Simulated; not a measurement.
## PbO (Litharge): converging an optical spectrum

Aim: the cheapest settings that give the static response of PbO (Litharge) within 1 % of the best run.

Program: an electronic-structure code. Level of theory: DFT, PBE, plane-wave PAW, default files, scalar-relativistic, independent-particle optical response without local fields. Results are calculated unless marked as measured.

The database entry behind the starting cell differs from later determinations by our own check (an axis about 0.4 % long against later determinations), so it need not match the best structure at ambient conditions.

### 1. Set-up

The structure is tetragonal, space group P4/nmm (No. 129). Conventional cell: a = 3.990 Å, b = 3.990 Å, c = 5.010 Å, α = 90.00°, β = 90.00°, γ = 90.00°. Pb has 4 O at 2.33 Å nearest. Nearest to O lie 4 Pb at 2.33 Å. Farther neighbours and most contacts between anions are not listed.

### 2. Ground state and bands

The self-consistent density comes first; it also tells whether there is a gap, which decides the occupations and the need for a Drude term.

File input.yaml:

```yaml
crystal:
  lattice:
    - [3.99, 0.0, 0.0]
    - [0.0, 3.99, 0.0]
    - [0.0, 0.0, 5.01]
  atoms:
    - { symbol: Pb, position: [0.5, 0.0, 0.76] }
    - { symbol: Pb, position: [0.0, 0.5, 0.24] }
    - { symbol: O, position: [0.5, 0.5, 0.0] }
    - { symbol: O, position: [0.0, 0.0, 0.0] }
kpoints:
  mp_grid: { grid: [6, 6, 5] }
  band_path:
    path:
      - [[0.0, 0.0, 0.0], [0.0, 0.5, 0.0], [0.5, 0.5, 0.0], [0.0, 0.0, 0.0], [0.0, 0.0, 0.5], [0.0, 0.5, 0.5], [0.5, 0.5, 0.5], [0.0, 0.0, 0.5]]
      - [[0.0, 0.5, 0.0], [0.0, 0.5, 0.5]]
      - [[0.5, 0.5, 0.0], [0.5, 0.5, 0.5]]
    npoints: 5
scf:
  occupations: { method: fermi_dirac, width: 0.05 }
  n_extra_bands: 8
hamiltonian:
  xc: pbe
  pseudopotentials: { kind: paw }
output:
  forces: true
  stress: true
  populations: true
  write_bands: true
```

On the command line:

```bash
dft run input.yaml --threads 4 --pin off --max-ram 8192MiB --backend cpu --events-out ev --progress --plain --runs-dir out
```

The program printed:

```text
[...]
Crystal: 4 atoms, lattice volume = 79.760 Å³
Basis set: ecut = 420 eV, 1569 PW (Γ), exchange–correlation on 54×54×72 points (8 copies of the dense FFT grid, shifted against one another)
Bands: 28, of which v1, the nominal top of the filled ones, is band 20 counted from 1 (19 counted from 0)
[...]
Space group: P4/nmm (ITA 129), of the structure as read, at distance tolerance 4.3e-5 Å
k-points: 30 of 180
[...]
preconditioner: auto → Resta (q_TF=auto, 2.432 Å⁻¹)  ε∞=3.3  [insulator: Δε(μ)=1.148 eV  Ē_g=17.383 eV  σ=0.050 eV  W_gap=1.00  n_scr=18 (ndim 8)  ℏωp=26.3 eV  f_vac=0.035  D(μ)=0.00/eV (n_scr^D=0)  ε∞_Penn≈3.3]
[...]
SCF 1 converged in 6 iterations: F = -24947.070450 eV  dr2 = 4.13e-8
[...]
SCF converged after 6 iterations
Free energy (F): -24947.070450 eV
[...]
Fermi energy:    9.062757 eV
[...]
```

Elapsed: 1.5 s, on 4 threads of Arm Neoverse V2, shared host; peak memory 0.34 GiB; 5.5 s of CPU time.

There is a gap, 1.15 eV on the path, so no carriers' term is needed. The cell is left with a pressure of 3.0 GPa and forces up to 0.01 eV/Å, as it stands unrelaxed at this level.

### 3. Spectrum

The spectrum is a sum over vertical transitions between filled and empty bands at the fixed density, so many empty bands are needed.

input.yaml, the sections that differ from step 2:

```yaml
kpoints:
  mp_grid: { grid: [6, 6, 5] }
scf:
  occupations: { method: fixed }
output:
  optics:
    e_range: [0, 15]
    de: 0.05
    sigma: 0.15
    nscf_kmesh: { grid: [8, 8, 8] }
    bands: { spectra_wanted_up_to: 15 }
# crystal, hamiltonian: as in step 2
```

The program printed:

```text
[...]
Crystal: 4 atoms, lattice volume = 79.760 Å³
Basis set: ecut = 420 eV, 1569 PW (Γ)
Bands: 24, of which v1, the nominal top of the filled ones, is band 20 counted from 1 (19 counted from 0)
[...]
k-points: 30 of 180
[...]
SCF 1 converged in 9 iterations: F = -24947.070484 eV  dr2 = 7.85e-12
[...]
SCF converged after 9 iterations
Free energy (F): -24947.070484 eV
[...]
Fermi energy:    8.472503 eV
[...]
(head of the table of spectra)
# eps_inf(xx yy zz) = 7.389198 7.389198 6.740226
# eps_inf_bands = all
# eps_inf_summed_bands(xx yy zz) = 7.232997 7.232997 6.582764
# eps_inf_completed(xx yy zz) = 7.389198 7.389198 6.740226
# k_sum = mesh_cells
# eps2_relative_error = 0.0012
# eps_inf_relative_error = 0.0038
# f_sum_n_eff(xx yy zz) = 26.092936 26.092936 25.992330 of n_electrons = 40.000000
# f_sum_n_eff_momentum_only(xx yy zz) = 17.696575 17.696575 17.807831
# n_bands = 50
# n_bands_set_by = photon_energy
# valid_up_to_ev = 24.623329
# evaluated_top_ev = 45.600000
# all_electron_strengths = true
# band_completion = completed
# lanczos_steps = 8
# wanted_up_to_ev = 15.000000
# change_inside_cells = 0.0010 (estimated)
```

It took 20 s on 4 threads; peak memory 1.1 GiB; 77 s of CPU time.

The Im ε has structure finer than the step of the table below, so its rows give means over 0.5 eV, whole bins alone (the curve runs from 0 to 15 eV). Peaks (eV: height): E ∥ x or y 3.80: 15.2; E ∥ z 4.45: 14.8, 7.05: 6.73.

Table of Im ε by photon energy; means over each step:

```tsv
photon energy (eV)	E ∥ x or y	E ∥ z
1.5	0	0
2.0	0.145	0.00973
2.5	0.903	1.06
3.0	3.42	3.10
3.5	10.4	6.28
4.0	14.0	9.73
4.5	11.0	13.2
5.0	6.92	7.52
5.5	5.83	5.73
6.0	5.79	5.07
6.5	6.49	4.40
7.0	4.71	6.32
7.5	2.99	4.25
8.0	2.41	2.26
8.5	2.69	1.78
9.0	2.57	1.63
9.5	2.36	1.58
10.0	3.00	2.07
10.5	2.42	2.64
11.0	1.56	2.55
11.5	1.11	1.60
12.0	0.889	1.10
12.5	0.843	0.984
13.0	0.847	0.986
13.5	0.995	0.653
14.0	1.06	0.622
14.5	1.49	1.03
```

### 4. K-mesh of the sum at mesh points

A plain sum over mesh points converges slowly, because sharp features of the joint density of states are sampled at few places.

input.yaml: that of step 3 with these lines changed.

```diff
@@ -22,3 +22,4 @@
     sigma: 0.15
-    nscf_kmesh: { grid: [8, 8, 8] }
+    nscf_kmesh: { grid: [4, 4, 3] }
+    kdotp_interpolation: "off"
     bands: { spectra_wanted_up_to: 15 }
```

The other runs of the series differ from it in this setting alone.

```tsv
k-mesh of the sum at mesh points	electronic dielectric constant ε∞, mean over x, y and z (by symmetry where fewer were run)	against the last (%)	curve against the last (%)	time	memory (GiB)
4×4×3	7.409	+3.28	32.5	3 s	0.32
5×5×4	7.173	-0.02	23.1	3.6 s	0.32
6×6×5	7.19	+0.23	17.7	4.9 s	0.34
8×8×7	7.177	+0.05	11.0	8.4 s	0.56
11×11×9	7.173	-0.00	7.0	13 s	0.74
15×15×12	7.174	+0.00	0.0	28 s	1.4
```

The curve's departure is the area between Im ε of a run and of the last, over the area under the last, as far as both reach. Times are for 4 threads of Arm Neoverse V2, shared host.

The Im ε, E ∥ x or y has structure finer than the step of the table below, so its rows give means over 0.5 eV, whole bins alone (the curve runs from 0 to 15 eV). Peaks (eV: height): 4×4×3 2.10: 4.48, 3.15: 6.96, 3.90: 18.2, 4.50: 20.1, 5.35: 6.94, 6.10: 8.76, 8.80: 4.30; 8×8×7 3.65: 16.1, 4.25: 15.6, 5.30: 7.40, 6.00: 6.82; 15×15×12 3.95: 14.9.

The runs together, line E ∥ x or y. Table of Im ε, E ∥ x or y by photon energy; means over each step:

```tsv
photon energy (eV)	4×4×3	8×8×7	15×15×12
1.5	0.00102	1.1e-4	0
2.0	2.16	0.260	0.158
2.5	1.09	0.721	0.928
3.0	5.43	3.54	3.42
3.5	8.29	11.0	10.3
4.0	12.8	13.0	14.0
4.5	14.7	11.5	11.0
5.0	4.87	6.59	6.91
5.5	4.85	5.86	5.79
6.0	6.43	5.96	5.81
6.5	6.29	6.45	6.49
7.0	5.09	4.67	4.71
7.5	4.00	2.90	3.01
8.0	1.01	2.55	2.40
8.5	2.87	2.68	2.71
9.0	3.42	2.62	2.53
9.5	1.42	2.31	2.36
10.0	3.01	2.99	3.01
10.5	2.82	2.40	2.41
11.0	1.77	1.63	1.56
11.5	1.07	1.13	1.12
12.0	0.724	0.827	0.877
12.5	0.976	0.867	0.858
13.0	0.390	0.832	0.851
13.5	0.963	1.10	0.958
14.0	1.35	0.895	1.08
14.5	1.33	1.58	1.49
```

From 5×5×4 on, the result stays within 1 % of the last run, at 13 % of its time. The curve still moves by 7 % between the last two runs.

### 5. K-mesh with k·p interpolation

Interpolation inside the mesh's cells should converge on much coarser meshes.

input.yaml: that of step 4 with these lines changed.

```diff
@@ -22,4 +22,3 @@
     sigma: 0.15
-    nscf_kmesh: { grid: [4, 4, 3] }
-    kdotp_interpolation: "off"
+    nscf_kmesh: { grid: [4, 4, 4] }
     bands: { spectra_wanted_up_to: 15 }
```

The other runs of the series differ from it in this setting alone.

```tsv
k-mesh with k·p interpolation	electronic dielectric constant ε∞, mean over x, y and z (by symmetry where fewer were run)	against the last (%)	main peak (eV)	curve against the last (%)	time	memory (GiB)
4×4×4	7.176	+0.03	3.80	0.1	7.9 s	0.57
6×6×6	7.174	+0.01	3.80	0.0	17 s	0.8
8×8×8	7.173	-0.01	3.80	0.1	20 s	1.1
12×12×10	7.173	+0.00	3.80	0.0	41 s	2
```

Times are for 4 threads of Arm Neoverse V2, shared host.

The runs together, line E ∥ x or y. Table of Im ε, E ∥ x or y by photon energy; read off at these points:

```tsv
photon energy (eV)	4×4×4 = 8×8×8	12×12×10
1.50	0	0
2.00	0.0546	0.0551
2.50	0.898	0.899
3.00	3.06	3.08
3.50	9.80	9.79
3.80	15.2	15.2
4.00	14.0	14.0
4.50	11.3	11.3
5.00	6.59	6.58
5.50	5.81	5.81
6.00	5.75	5.74
6.50	6.51	6.53
6.60	6.59	6.59
7.00	4.66	4.66
7.50	2.95	2.95
8.00	2.35	2.36
8.50	2.57	2.57
9.00	2.51	2.50
9.50	2.35	2.35
10.00	3.00	3.00
10.15	3.24	3.24
10.50	2.44	2.43
11.00	1.52	1.52
11.50	1.06	1.06
12.00	0.887	0.886
12.50	0.841	0.842
13.00	0.841	0.841
13.50	1.02	1.02
14.00	1.02	1.02
14.50	1.52	1.52
15.00	1.48	1.48
```

Even the cheapest run, 4×4×4, lies within 1 % of the last. The whole curve is within 5 % from 4×4×4 on.

### 6. Number of bands

Each empty band adds transitions at higher energy and a little to the static response.

input.yaml: that of step 5 with these lines changed.

```diff
@@ -22,3 +22,3 @@
     sigma: 0.15
-    nscf_kmesh: { grid: [4, 4, 4] }
-    bands: { spectra_wanted_up_to: 15 }
+    nscf_kmesh: { grid: [8, 8, 8] }
+    bands: { spectra_wanted_up_to: 6 }
```

The other runs of the series differ from it in this setting alone.

```tsv
number of bands	ε∞ from the summed bands alone	against the last (%)	main peak (eV)	time	memory (GiB)
32 bands	6.798	-4.94	3.80	15 s	0.96
39 bands	6.926	-3.15	3.80	17 s	1
50 bands	7.016	-1.89	3.80	20 s	1.1
73 bands	7.113	-0.53	3.80	23 s	1.4
105 bands	7.151	+0.00	3.79	32 s	1.8
```

Times are for 4 threads of Arm Neoverse V2, shared host.

The runs together, line E ∥ x or y. The Im ε, E ∥ x or y, 32 bands = 50 bands = 105 bands by photon energy; read off at these points:

```tsv
photon energy (eV)	Im ε, E ∥ x or y, 32 bands = 50 bands = 105 bands
1.750	8.3e-5
2.000	0.0547
2.250	0.561
2.500	0.898
2.750	1.31
3.000	3.06
3.250	6.61
3.500	9.80
3.750	15.0
3.800	15.2
4.000	14.0
4.250	12.6
4.500	11.3
4.750	8.42
5.000	6.59
5.250	6.57
5.500	5.81
5.750	5.06
6.000	5.74
6.250	6.56
6.500	6.51
6.600	6.59
6.750	6.16
7.000	4.66
7.250	3.45
```

From 73 bands on, the result stays within 1 % of the last run, at 73 % of its time. With the program's estimate for the higher bands added, the runs give 7.172 to 7.174, so the estimate removes most of this error.

### 7. Basis size

The basis has to describe filled and empty states alike.

input.yaml: that of step 6 with these lines changed.

```diff
@@ -17,2 +17,4 @@
   pseudopotentials: { kind: paw }
+basis:
+  ecutwfc: 230.0
 output:
@@ -23,2 +25,2 @@
     nscf_kmesh: { grid: [8, 8, 8] }
-    bands: { spectra_wanted_up_to: 6 }
+    bands: { spectra_wanted_up_to: 15 }
```

The other runs of the series differ from it in this setting alone.

```tsv
basis size	electronic dielectric constant ε∞, mean over x, y and z (by symmetry where fewer were run)	against the last (%)	main peak (eV)	curve against the last (%)	time	memory (GiB)
230 eV	7.115	-0.80	3.78	3.8	11 s	0.98
290 eV	7.18	+0.10	3.79	1.5	13 s	1
360 eV	7.173	+0.00	3.79	0.1	17 s	1
420 eV	7.173	+0.00	3.80	0.0	20 s	1.1
520 eV	7.173	-0.00	3.80	0.0	24 s	1.2
670 eV	7.173	+0.00	3.80	0.0	35 s	1.4
```

Times are for 4 threads of Arm Neoverse V2, shared host.

Even the cheapest run, 230 eV, lies within 1 % of the last. The whole curve is within 5 % from 230 eV on.

### 8. K-mesh of the static perturbation run

This series holds local fields and the functional's kernel, unlike the sums above. Perturbation theory needs no empty bands, but the field response converges with the mesh more slowly than the energy.

input.yaml, the sections that differ from step 7:

```yaml
kpoints:
  mp_grid: { grid: [3, 3, 3] }
dielectric:
  field_mesh: kpoints
# crystal, scf, hamiltonian: as in step 7
# basis: removed
# output: removed
```

The other runs of the series differ from it in this setting alone.

```tsv
k-mesh of the static perturbation run	electronic dielectric constant ε∞, mean over x, y and z (by symmetry where fewer were run)	against the last (%)	time	memory (GiB)
3×3×3	6.454	-3.15	3.1 s	0.36
4×4×3	6.531	-2.00	6.3 s	0.4
6×6×5	6.649	-0.22	18 s	0.68
8×8×6	6.664	+0.00	37 s	1.1
```

Times are for 4 threads of Arm Neoverse V2, shared host.

From 6×6×5 on, the result stays within 1 % of the last run, at 49 % of its time.

### 9. Outcome

```
k-mesh of the sum at mesh points      : 5×5×4 (7.173, 3.6 s)
k-mesh with k·p interpolation         : 4×4×4 (7.176, 7.9 s)
number of bands                       : 73 bands (7.113, 23 s)
basis size                            : 230 eV (7.115, 11 s)
k-mesh of the static perturbation run : 6×6×5 (6.649, 18 s)
```

**Reading.** Settings that hold the static response within 1 %: number of bands (summed bands alone): 73 bands; k-mesh of the sum at mesh points: 5×5×4; k-mesh of the static perturbation run: 6×6×5; basis size: 230 eV; k-mesh with k·p interpolation: 4×4×4. The static response is most sensitive to the number of bands (summed bands alone), where the cheapest run is off by 4.9 %. For the whole curve within 5 %: k-mesh with k·p interpolation: 4×4×4; basis size: 230 eV. Converging each setting alone doesn't prove that they hold together. Convergence concerns the numerics only. In the base spectrum excitons and phonon-assisted transitions are missing, and so are local fields; PBE gaps are as a rule too small, which pulls the onset down and ε∞ up, while the missing spin-orbit coupling works the other way with such heavy atoms. In the base run ε includes the program's bounded estimate of what the bands above those summed add. Spin-orbit coupling is left out although heavy atoms are present.

[Logs are printed without paths, hosts, clocks, repeated set-up lines and the standing remarks that a program may print on its own settings, such as how far it seeks lower states.]

[Hosts, paths, dates, database ids (printed as entryN), source tags and the programs' standing remarks are cut or masked in the printed files.]
